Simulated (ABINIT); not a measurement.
# KIO3 (R3): a self-consistent loop beyond G0W0, cycle by cycle, part 2 of 3

Wanted: G0W0 and self-consistent gaps of KIO3 (R3), with the cost of the cycles.

ABINIT 10.8.3; PBEsol and many-body steps on it, plane waves. Known limits of the many-body steps: not at the basis limit; no spin-orbit coupling; coarse k mesh.

So far. Step 5 (evGW0, cycle 1): Against G0W0 in ABINIT (2×2×2 mesh, 78 bands, screening to 106.1 eV, Godby-Needs plasmon pole), the gap moves by +0.417 eV. This first cycle still uses the starting levels; it takes the full correction, at all points of the mesh, and its linearised value is 4.195 eV. Step 6 (evGW0, cycle 2): Against the cycle before, the gap moves by −0.233 eV.

**7. evGW0, cycle 3**

Level of this step: evGW0 on PBEsol, plane waves, norm-conserving pseudopotentials (ABINIT).

Input file run.abi:

```
acell 3*1.0 Angstrom
rprim 
  3.155098949409 1.821597227778 2.678999402088
  -3.155098949409 1.821597227778 2.678999402088
  0.000000000000 -3.643194455506 2.678999402123
ntypat 3
znucl 19 53 8
natom 5
typat 1 2 3 3 3
xred 
  0.505789000000 0.505789000000 0.505789000000
  0.004742000000 0.004742000000 0.004742000000
  0.599984000000 0.035378000000 0.057337000000
  0.035378000000 0.057337000000 0.599984000000
  0.057337000000 0.599984000000 0.035378000000
pp_dirpath "pseudos"
pseudos "K.upf, I.upf, O.upf"
ecut 36
ngkpt 2 2 2
nshiftk 1
shiftk 0 0 0
kptopt 1
chksymbreak 0
istwfk *1
occopt 1
irdwfk 1
optdriver 4
nband 78
gwcalctyp 10
ecutsigx 36
symsigma 1
nkptgw 4
kptgw 
  0.0000000000 0.0000000000 0.0000000000
  0.5000000000 0.0000000000 0.0000000000
  0.5000000000 0.5000000000 0.0000000000
  0.5000000000 0.5000000000 0.5000000000
bdgw 
  9 21
  9 21
  9 21
  9 21
ecuteps 3.9
irdscr 1
ppmodel 1
irdqps 1
indata_prefix "in"
outdata_prefix "out"
tmpdata_prefix "tmp"
```

Command:

```sh
$ OMP_NUM_THREADS=1 mpirun -n 4 abinit run.abi > log
```

Log:

```text
.Version 10.8.3 of ABINIT. v10.8.2 released Aug 2026.

 Symmetries : space group R3 (#146); Bravais hR (rhombohedral)
[... echo of the input left out ...]
== DATASET  1 ==================================================================
-   mpi_nproc: 4, omp_nthreads: 1 (-1 if OMP is not activated)

--- !DatasetInfo
iteration_state: {dtset: 1, }
dimensions: {natom: 5, nkpt: 4, mband: 78, nsppol: 1, nspinor: 1, nspden: 1, mpw: 6433, }
cutoff_energies: {ecut:  36.0, pawecutdg:  -1.0, }
[...]
.  kptgw no:  2; Maximum DeltaE = (  -0.017  -0.001) for band index: 11
.  kptgw no:  3; Maximum DeltaE = (  -0.005   0.006) for band index: 12
.  kptgw no:  4; Maximum DeltaE = (  -0.004   0.000) for band index:  1

== END DATASET(S) ==============================================================
================================================================================

 -outvars: echo values of variables after computation  --------
           etotal      0.0000000000E+00
            nband          78
             nkpt           4
          spgroup         146
 [... the other variables as echoed above ...]

 Calculation completed.
```

The job ended after 27 s (4 MPI ranks of Arm Neoverse V1, shared host; peak memory 0.91 GiB; 1.8 min of CPU time).

Numbers from this step:

| Item | Value |
| --- | --- |
| quasiparticle gap on the mesh | 4.403 eV |
| gap of the density functional on the mesh | 2.457 eV |
| k of the valence top | 0.5, 0.5, 0.5 |
| k of the conduction bottom | 0.5, 0.5, 0.5 |
| least direct quasiparticle gap on the computed points | 4.403 eV |

Against the cycle before, the gap moves by +0.024 eV.

**8. evGW0, cycle 4**

run.abi is that of step 7.

Log:

```text
.Version 10.8.3 of ABINIT. v10.8.2 released Aug 2026.

 Symmetries : space group R3 (#146); Bravais hR (rhombohedral)
[... echo of the input left out ...]
== DATASET  1 ==================================================================
-   mpi_nproc: 4, omp_nthreads: 1 (-1 if OMP is not activated)

--- !DatasetInfo
iteration_state: {dtset: 1, }
dimensions: {natom: 5, nkpt: 4, mband: 78, nsppol: 1, nspinor: 1, nspden: 1, mpw: 6433, }
cutoff_energies: {ecut:  36.0, pawecutdg:  -1.0, }
[...]
.  kptgw no:  2; Maximum DeltaE = (   0.003  -0.001) for band index: 11
.  kptgw no:  3; Maximum DeltaE = (  -0.002  -0.001) for band index:  5
.  kptgw no:  4; Maximum DeltaE = (   0.001  -0.000) for band index:  4

== END DATASET(S) ==============================================================
================================================================================

 -outvars: echo values of variables after computation  --------
           etotal      0.0000000000E+00
            nband          78
             nkpt           4
          spgroup         146
 [... the other variables as echoed above ...]

 Calculation completed.
```

Elapsed: 26 s, on 4 MPI ranks; peak memory 0.91 GiB.

This step gave:

| Property | Result |
| --- | --- |
| quasiparticle gap on the mesh | 4.401 eV |
| gap of the density functional on the mesh | 2.457 eV |
| k of the valence top | 0.5, 0.5, 0.5 |
| k of the conduction bottom | 0.5, 0.5, 0.5 |
| least direct quasiparticle gap on the computed points | 4.401 eV |

Against the cycle before, the gap moves by −0.002 eV.

**9. Screening, 2×2×2 mesh, 78 bands, screening to 106.1 eV**

This step: RPA screening on PBEsol, plane waves, norm-conserving pseudopotentials.

run.abi: that of step 8 with these lines changed.

```diff
@@ -26,22 +26,13 @@
 irdwfk 1
-optdriver 4
+optdriver 3
 nband 78
+ecuteps 3.9
+inclvkb 2
+awtr 1
+symchi 1
 gwcalctyp 10
-ecutsigx 36
-symsigma 1
-nkptgw 4
-kptgw 
-  0.0000000000 0.0000000000 0.0000000000
-  0.5000000000 0.0000000000 0.0000000000
-  0.5000000000 0.5000000000 0.0000000000
-  0.5000000000 0.5000000000 0.5000000000
-bdgw 
-  9 21
-  9 21
-  9 21
-  9 21
-ecuteps 3.9
-irdscr 1
-ppmodel 1
-irdqps 1
+mbpt_sciss 1.933 eV
+nqptdm 1
+qptdm 
+  0 0 0
 indata_prefix "in"
```

Log:

```text
.Version 10.8.3 of ABINIT. v10.8.2 released Aug 2026.

 Symmetries : space group R3 (#146); Bravais hR (rhombohedral)
[... echo of the input left out ...]
== DATASET  1 ==================================================================
-   mpi_nproc: 4, omp_nthreads: 1 (-1 if OMP is not activated)

--- !DatasetInfo
iteration_state: {dtset: 1, }
dimensions: {natom: 5, nkpt: 4, mband: 78, nsppol: 1, nspinor: 1, nspden: 1, mpw: 6433, }
cutoff_energies: {ecut:  36.0, pawecutdg:  -1.0, }
electrons: {nelect:   3.40000000E+01, charge:   0.00000000E+00, occopt:   1.00000000E+00, tsmear:   1.00000000E-02, }

 SCREENING: Calculation of the susceptibility and dielectric matrices

 Based on a program developped by R.W. Godby, V. Olevano, G. Onida, and L. Reining.
 Incorporated in ABINIT by V. Olevano, G.-M. Rignanese, and M. Torrent.
.Using double precision arithmetic ; gwpc =  8

[... cell and pseudopotentials left out ...]
--------------------------------------------------------------------------------

 ==== K-mesh for the wavefunctions ====
 Number of points in the irreducible wedge :     4
[... list of points left out ...]
 Together with  3 symmetry operations and time-reversal symmetry
 yields     8 points in the full Brillouin Zone.

 ==== Q-mesh for the screening function ====
 Number of points in the irreducible wedge :     4
[... list of points left out ...]
 Together with  3 symmetry operations and time-reversal symmetry
 yields     8 points in the full Brillouin Zone.

 setmesh: FFT mesh size selected  =    32x   32x   32
          total number of points  =        32768

 vcoul_init : cutoff-mode = AUXILIARY_FUNCTION
 q-points for optical limit:   1
     1)      0.000010    0.000020    0.000030

 Dielectric matrix will be calculated only for some
 selected q points provided by the user through the input variables
 nqptdm and qptdm

- screening: taking advantage of time-reversal symmetry
- Maximum band index for partially occupied states nbvw = 17
- Remaining bands to be divided among processors   nbcw = 61
- Number of bands treated by each node ~15

 rdqps: reading QP wavefunctions of the previous step
        looking for file in_QPS
 file not found, 1st iteration initialized with KS eigenelements

 screening : performing a first self-consistency
 update of the energies in W by a scissor operator
 applying a scissor operator of [eV] :   1.933

 Number of electrons calculated from density =   34.0000; Expected =   34.0000
 average of density, n =  0.054537
 r_s =    1.6358
 omega_plasma =   22.5269 [eV]

 calculating chi0 at frequencies [eV] :
  1    0.000000E+00    0.000000E+00
  2    0.000000E+00    2.252694E+01

--------------------------------------------------------------------------------
  q-point number  1        q = ( 0.000000, 0.000000, 0.000000) [r.l.u.]
--------------------------------------------------------------------------------
[... chi0 elements left out ...]
 For q-point:  0.000010 0.000020 0.000030
  dielectric constant =   3.5285
  dielectric constant without local fields =   4.0477

  Average fulfillment of the sum rule on Im[epsilon] for q-point    1 :     53.13  [%]
[... wings left out ...]
== END DATASET(S) ==============================================================
================================================================================

 -outvars: echo values of variables after computation  --------
           etotal      0.0000000000E+00
            nband          78
             nkpt           4
          spgroup         146
 [... the other variables as echoed above ...]

 Calculation completed.
```

Run time: 8.1 s. Hardware: 4 MPI ranks; peak memory 0.67 GiB; 32 s of CPU time.

This step gave:

```yaml
eps_infinity_with_local_fields_on_this_mesh_along_the_program_s_q_direction: 3.529
the_same_without_local_fields: 4.048
plasma_frequency: 22.53 eV
plane_waves_in_the_screening_matrix: 251
```

This screening uses the functional's bands under a rigid shift, the mean opening of the cycle before.

**10. Screening, 2×2×2 mesh, 78 bands, screening to 106.1 eV**

This step: RPA screening on PBEsol from quasiparticle energies, plane waves, norm-conserving pseudopotentials.

run.abi: that of step 9 with these lines changed.

```diff
@@ -32,7 +32,9 @@
 symchi 1
+irdqps 1
 gwcalctyp 10
-mbpt_sciss 1.933 eV
-nqptdm 1
+nqptdm 3
 qptdm 
-  0 0 0
+  0.5000000000 0.0000000000 0.0000000000
+  0.5000000000 0.5000000000 0.0000000000
+  0.5000000000 0.5000000000 0.5000000000
 indata_prefix "in"
```

Input file mrgscr.stdin:

```
2
merged
q0_SCR
out_SCR
1
```

Command:

```sh
$ OMP_NUM_THREADS=1 mpirun -n 4 abinit run.abi > log; mrgscr < mrgscr.stdin
```

Log:

```text
.Version 10.8.3 of ABINIT. v10.8.2 released Aug 2026.

 Symmetries : space group R3 (#146); Bravais hR (rhombohedral)
[... echo of the input left out ...]
== DATASET  1 ==================================================================
-   mpi_nproc: 4, omp_nthreads: 1 (-1 if OMP is not activated)

--- !DatasetInfo
iteration_state: {dtset: 1, }
dimensions: {natom: 5, nkpt: 4, mband: 78, nsppol: 1, nspinor: 1, nspden: 1, mpw: 6433, }
cutoff_energies: {ecut:  36.0, pawecutdg:  -1.0, }
[...]
q-point number  1        q = ( 0.500000, 0.000000, 0.000000) [r.l.u.]
--------------------------------------------------------------------------------
[... chi0 elements left out ...]
  Average fulfillment of the sum rule on Im[epsilon] for q-point    2 :     60.84  [%]

--------------------------------------------------------------------------------
  q-point number  2        q = ( 0.500000, 0.500000, 0.000000) [r.l.u.]
--------------------------------------------------------------------------------
[... chi0 elements left out ...]
  Average fulfillment of the sum rule on Im[epsilon] for q-point    3 :     58.20  [%]

 [... 1 further q-points ...]
```

Elapsed: 5.8 s, on 4 MPI ranks; peak memory 0.47 GiB.

This step gave:

```yaml
plasma_frequency: 22.53 eV
plane_waves_in_the_screening_matrix: 251
```

This screening reads the quasiparticle levels of the cycle before.

**11. evGW, cycle 1**

This step: evGW on PBEsol, plane waves, norm-conserving pseudopotentials.

run.abi: that of step 10 with these lines changed.

```diff
@@ -26,12 +26,10 @@
 irdwfk 1
-optdriver 3
+optdriver 4
 nband 78
-ecuteps 3.9
-inclvkb 2
-awtr 1
-symchi 1
-irdqps 1
 gwcalctyp 10
-nqptdm 3
-qptdm 
+ecutsigx 36
+symsigma 1
+nkptgw 4
+kptgw 
+  0.0000000000 0.0000000000 0.0000000000
   0.5000000000 0.0000000000 0.0000000000
@@ -39,2 +37,11 @@
   0.5000000000 0.5000000000 0.5000000000
+bdgw 
+  9 21
+  9 21
+  9 21
+  9 21
+ecuteps 3.9
+irdscr 1
+ppmodel 1
+irdqps 1
 indata_prefix "in"
```

Command:

```sh
$ OMP_NUM_THREADS=1 mpirun -n 4 abinit run.abi > log
```

Log:

```text
.Version 10.8.3 of ABINIT. v10.8.2 released Aug 2026.

 Symmetries : space group R3 (#146); Bravais hR (rhombohedral)
[... echo of the input left out ...]
== DATASET  1 ==================================================================
-   mpi_nproc: 4, omp_nthreads: 1 (-1 if OMP is not activated)

--- !DatasetInfo
iteration_state: {dtset: 1, }
dimensions: {natom: 5, nkpt: 4, mband: 78, nsppol: 1, nspinor: 1, nspden: 1, mpw: 6433, }
cutoff_energies: {ecut:  36.0, pawecutdg:  -1.0, }
[...]
.  kptgw no:  2; Maximum DeltaE = (  -0.249   0.000) for band index:  2
.  kptgw no:  3; Maximum DeltaE = (  -0.250   0.000) for band index:  2
.  kptgw no:  4; Maximum DeltaE = (  -0.253   0.000) for band index:  1

== END DATASET(S) ==============================================================
================================================================================

 -outvars: echo values of variables after computation  --------
           etotal      0.0000000000E+00
            nband          78
             nkpt           4
          spgroup         146
 [... the other variables as echoed above ...]

 Calculation completed.
```

Elapsed: 26 s, on 4 MPI ranks; peak memory 0.91 GiB; 1.7 min of CPU time.

This step gave:

- quasiparticle gap on the mesh: 4.769 eV
- gap of the density functional on the mesh: 2.457 eV
- k of the valence top: 0.5, 0.5, 0.5
- k of the conduction bottom: 0.5, 0.5, 0.5
- least direct quasiparticle gap on the computed points: 4.769 eV

Against G0W0 in ABINIT (2×2×2 mesh, 78 bands, screening to 106.1 eV, Godby-Needs plasmon pole), the gap moves by +0.574 eV.

**12. Screening, 2×2×2 mesh, 78 bands, screening to 106.1 eV**

This step: RPA screening on PBEsol, plane waves, norm-conserving pseudopotentials.

run.abi: that of step 11 with these lines changed.

```diff
@@ -26,22 +26,13 @@
 irdwfk 1
-optdriver 4
+optdriver 3
 nband 78
+ecuteps 3.9
+inclvkb 2
+awtr 1
+symchi 1
 gwcalctyp 10
-ecutsigx 36
-symsigma 1
-nkptgw 4
-kptgw 
-  0.0000000000 0.0000000000 0.0000000000
-  0.5000000000 0.0000000000 0.0000000000
-  0.5000000000 0.5000000000 0.0000000000
-  0.5000000000 0.5000000000 0.5000000000
-bdgw 
-  9 21
-  9 21
-  9 21
-  9 21
-ecuteps 3.9
-irdscr 1
-ppmodel 1
-irdqps 1
+mbpt_sciss 2.360 eV
+nqptdm 1
+qptdm 
+  0 0 0
 indata_prefix "in"
```

Log:

```text
.Version 10.8.3 of ABINIT. v10.8.2 released Aug 2026.

 Symmetries : space group R3 (#146); Bravais hR (rhombohedral)
[... echo of the input left out ...]
== DATASET  1 ==================================================================
-   mpi_nproc: 4, omp_nthreads: 1 (-1 if OMP is not activated)

--- !DatasetInfo
iteration_state: {dtset: 1, }
dimensions: {natom: 5, nkpt: 4, mband: 78, nsppol: 1, nspinor: 1, nspden: 1, mpw: 6433, }
cutoff_energies: {ecut:  36.0, pawecutdg:  -1.0, }
[...]
[... chi0 elements left out ...]
 For q-point:  0.000010 0.000020 0.000030
  dielectric constant =   3.4134
  dielectric constant without local fields =   3.8967

  Average fulfillment of the sum rule on Im[epsilon] for q-point    1 :     54.05  [%]
[... wings left out ...]
== END DATASET(S) ==============================================================
================================================================================

 -outvars: echo values of variables after computation  --------
           etotal      0.0000000000E+00
            nband          78
             nkpt           4
          spgroup         146
 [... the other variables as echoed above ...]

 Calculation completed.
```

Elapsed: 8.1 s, on 4 MPI ranks; peak memory 0.67 GiB; 32 s of CPU time.

This step gave:

```yaml
eps_infinity_with_local_fields_on_this_mesh_along_the_program_s_q_direction: 3.413
the_same_without_local_fields: 3.897
plasma_frequency: 22.53 eV
plane_waves_in_the_screening_matrix: 251
```

This screening uses the functional's bands under a rigid shift, the mean opening of the cycle before.

**13. Screening, 2×2×2 mesh, 78 bands, screening to 106.1 eV**

This step: RPA screening on PBEsol from quasiparticle energies, plane waves, norm-conserving pseudopotentials.

run.abi: that of step 12 with these lines changed.

```diff
@@ -32,7 +32,9 @@
 symchi 1
+irdqps 1
 gwcalctyp 10
-mbpt_sciss 2.360 eV
-nqptdm 1
+nqptdm 3
 qptdm 
-  0 0 0
+  0.5000000000 0.0000000000 0.0000000000
+  0.5000000000 0.5000000000 0.0000000000
+  0.5000000000 0.5000000000 0.5000000000
 indata_prefix "in"
```

mrgscr.stdin is that of step 10.

Command:

```sh
$ OMP_NUM_THREADS=1 mpirun -n 4 abinit run.abi > log; mrgscr < mrgscr.stdin
```

Log:

```text
.Version 10.8.3 of ABINIT. v10.8.2 released Aug 2026.

 Symmetries : space group R3 (#146); Bravais hR (rhombohedral)
[... echo of the input left out ...]
== DATASET  1 ==================================================================
-   mpi_nproc: 4, omp_nthreads: 1 (-1 if OMP is not activated)

--- !DatasetInfo
iteration_state: {dtset: 1, }
dimensions: {natom: 5, nkpt: 4, mband: 78, nsppol: 1, nspinor: 1, nspden: 1, mpw: 6433, }
cutoff_energies: {ecut:  36.0, pawecutdg:  -1.0, }
[...]
q-point number  1        q = ( 0.500000, 0.000000, 0.000000) [r.l.u.]
--------------------------------------------------------------------------------
[... chi0 elements left out ...]
  Average fulfillment of the sum rule on Im[epsilon] for q-point    2 :     61.74  [%]

--------------------------------------------------------------------------------
  q-point number  2        q = ( 0.500000, 0.500000, 0.000000) [r.l.u.]
--------------------------------------------------------------------------------
[... chi0 elements left out ...]
  Average fulfillment of the sum rule on Im[epsilon] for q-point    3 :     58.98  [%]

 [... 1 further q-points ...]
```

Run time: 5.7 s. Hardware: 4 MPI ranks; peak memory 0.47 GiB.

This step gave:

- plasma frequency: 22.53 eV
- plane waves in the screening matrix: 251

This screening reads the quasiparticle levels of the cycle before.

**14. evGW, cycle 2**

This step: evGW on PBEsol, plane waves, norm-conserving pseudopotentials.

run.abi: that of step 13 with these lines changed.

```diff
@@ -26,12 +26,10 @@
 irdwfk 1
-optdriver 3
+optdriver 4
 nband 78
-ecuteps 3.9
-inclvkb 2
-awtr 1
-symchi 1
-irdqps 1
 gwcalctyp 10
-nqptdm 3
-qptdm 
+ecutsigx 36
+symsigma 1
+nkptgw 4
+kptgw 
+  0.0000000000 0.0000000000 0.0000000000
   0.5000000000 0.0000000000 0.0000000000
@@ -39,2 +37,11 @@
   0.5000000000 0.5000000000 0.5000000000
+bdgw 
+  9 21
+  9 21
+  9 21
+  9 21
+ecuteps 3.9
+irdscr 1
+ppmodel 1
+irdqps 1
 indata_prefix "in"
```

Command:

```sh
$ OMP_NUM_THREADS=1 mpirun -n 4 abinit run.abi > log
```

Log:

```text
.Version 10.8.3 of ABINIT. v10.8.2 released Aug 2026.

 Symmetries : space group R3 (#146); Bravais hR (rhombohedral)
[... echo of the input left out ...]
== DATASET  1 ==================================================================
-   mpi_nproc: 4, omp_nthreads: 1 (-1 if OMP is not activated)

--- !DatasetInfo
iteration_state: {dtset: 1, }
dimensions: {natom: 5, nkpt: 4, mband: 78, nsppol: 1, nspinor: 1, nspden: 1, mpw: 6433, }
cutoff_energies: {ecut:  36.0, pawecutdg:  -1.0, }
[...]
.  kptgw no:  2; Maximum DeltaE = (  -0.038  -0.000) for band index:  4
.  kptgw no:  3; Maximum DeltaE = (  -0.038   0.000) for band index:  2
.  kptgw no:  4; Maximum DeltaE = (  -0.038   0.000) for band index:  1

== END DATASET(S) ==============================================================
================================================================================

 -outvars: echo values of variables after computation  --------
           etotal      0.0000000000E+00
            nband          78
             nkpt           4
          spgroup         146
 [... the other variables as echoed above ...]

 Calculation completed.
```

Run time: 26 s. Hardware: 4 MPI ranks; peak memory 0.91 GiB; 1.7 min of CPU time.

This step gave:

| Property | Result |
| --- | --- |
| quasiparticle gap on the mesh | 4.813 eV |
| gap of the density functional on the mesh | 2.457 eV |
| k of the valence top | 0.5, 0.5, 0.5 |
| k of the conduction bottom | 0.5, 0.5, 0.5 |
| least direct quasiparticle gap on the computed points | 4.813 eV |

Against the cycle before, the gap moves by +0.044 eV.

(Continued in part 3 of 3.)

[Paths, hosts, dates, memory and timing lines, banners, echoed tables and standing remarks are left out of the program output.]

[Logs are printed without paths, hosts, clocks, repeated set-up lines and the standing remarks that a program may print on its own settings, such as how far it seeks lower states.]

[Runs of the session that timed out or met a known fault of the program may be left out.]

[Hosts, paths, dates, database ids (printed as entryN), source tags and the programs' standing remarks are cut or masked in the printed files.]

[G0W0 gaps are taken among the corrected bands and points alone; a level outside them can change the order at an edge.]

[Where the unnamed code stands beside ABINIT at settings called matched, ABINIT's density can come from a denser mesh and the files from another edition; pairs whose starting gaps differed by over 0.03 eV were left out, so agreement reads better than it is.]
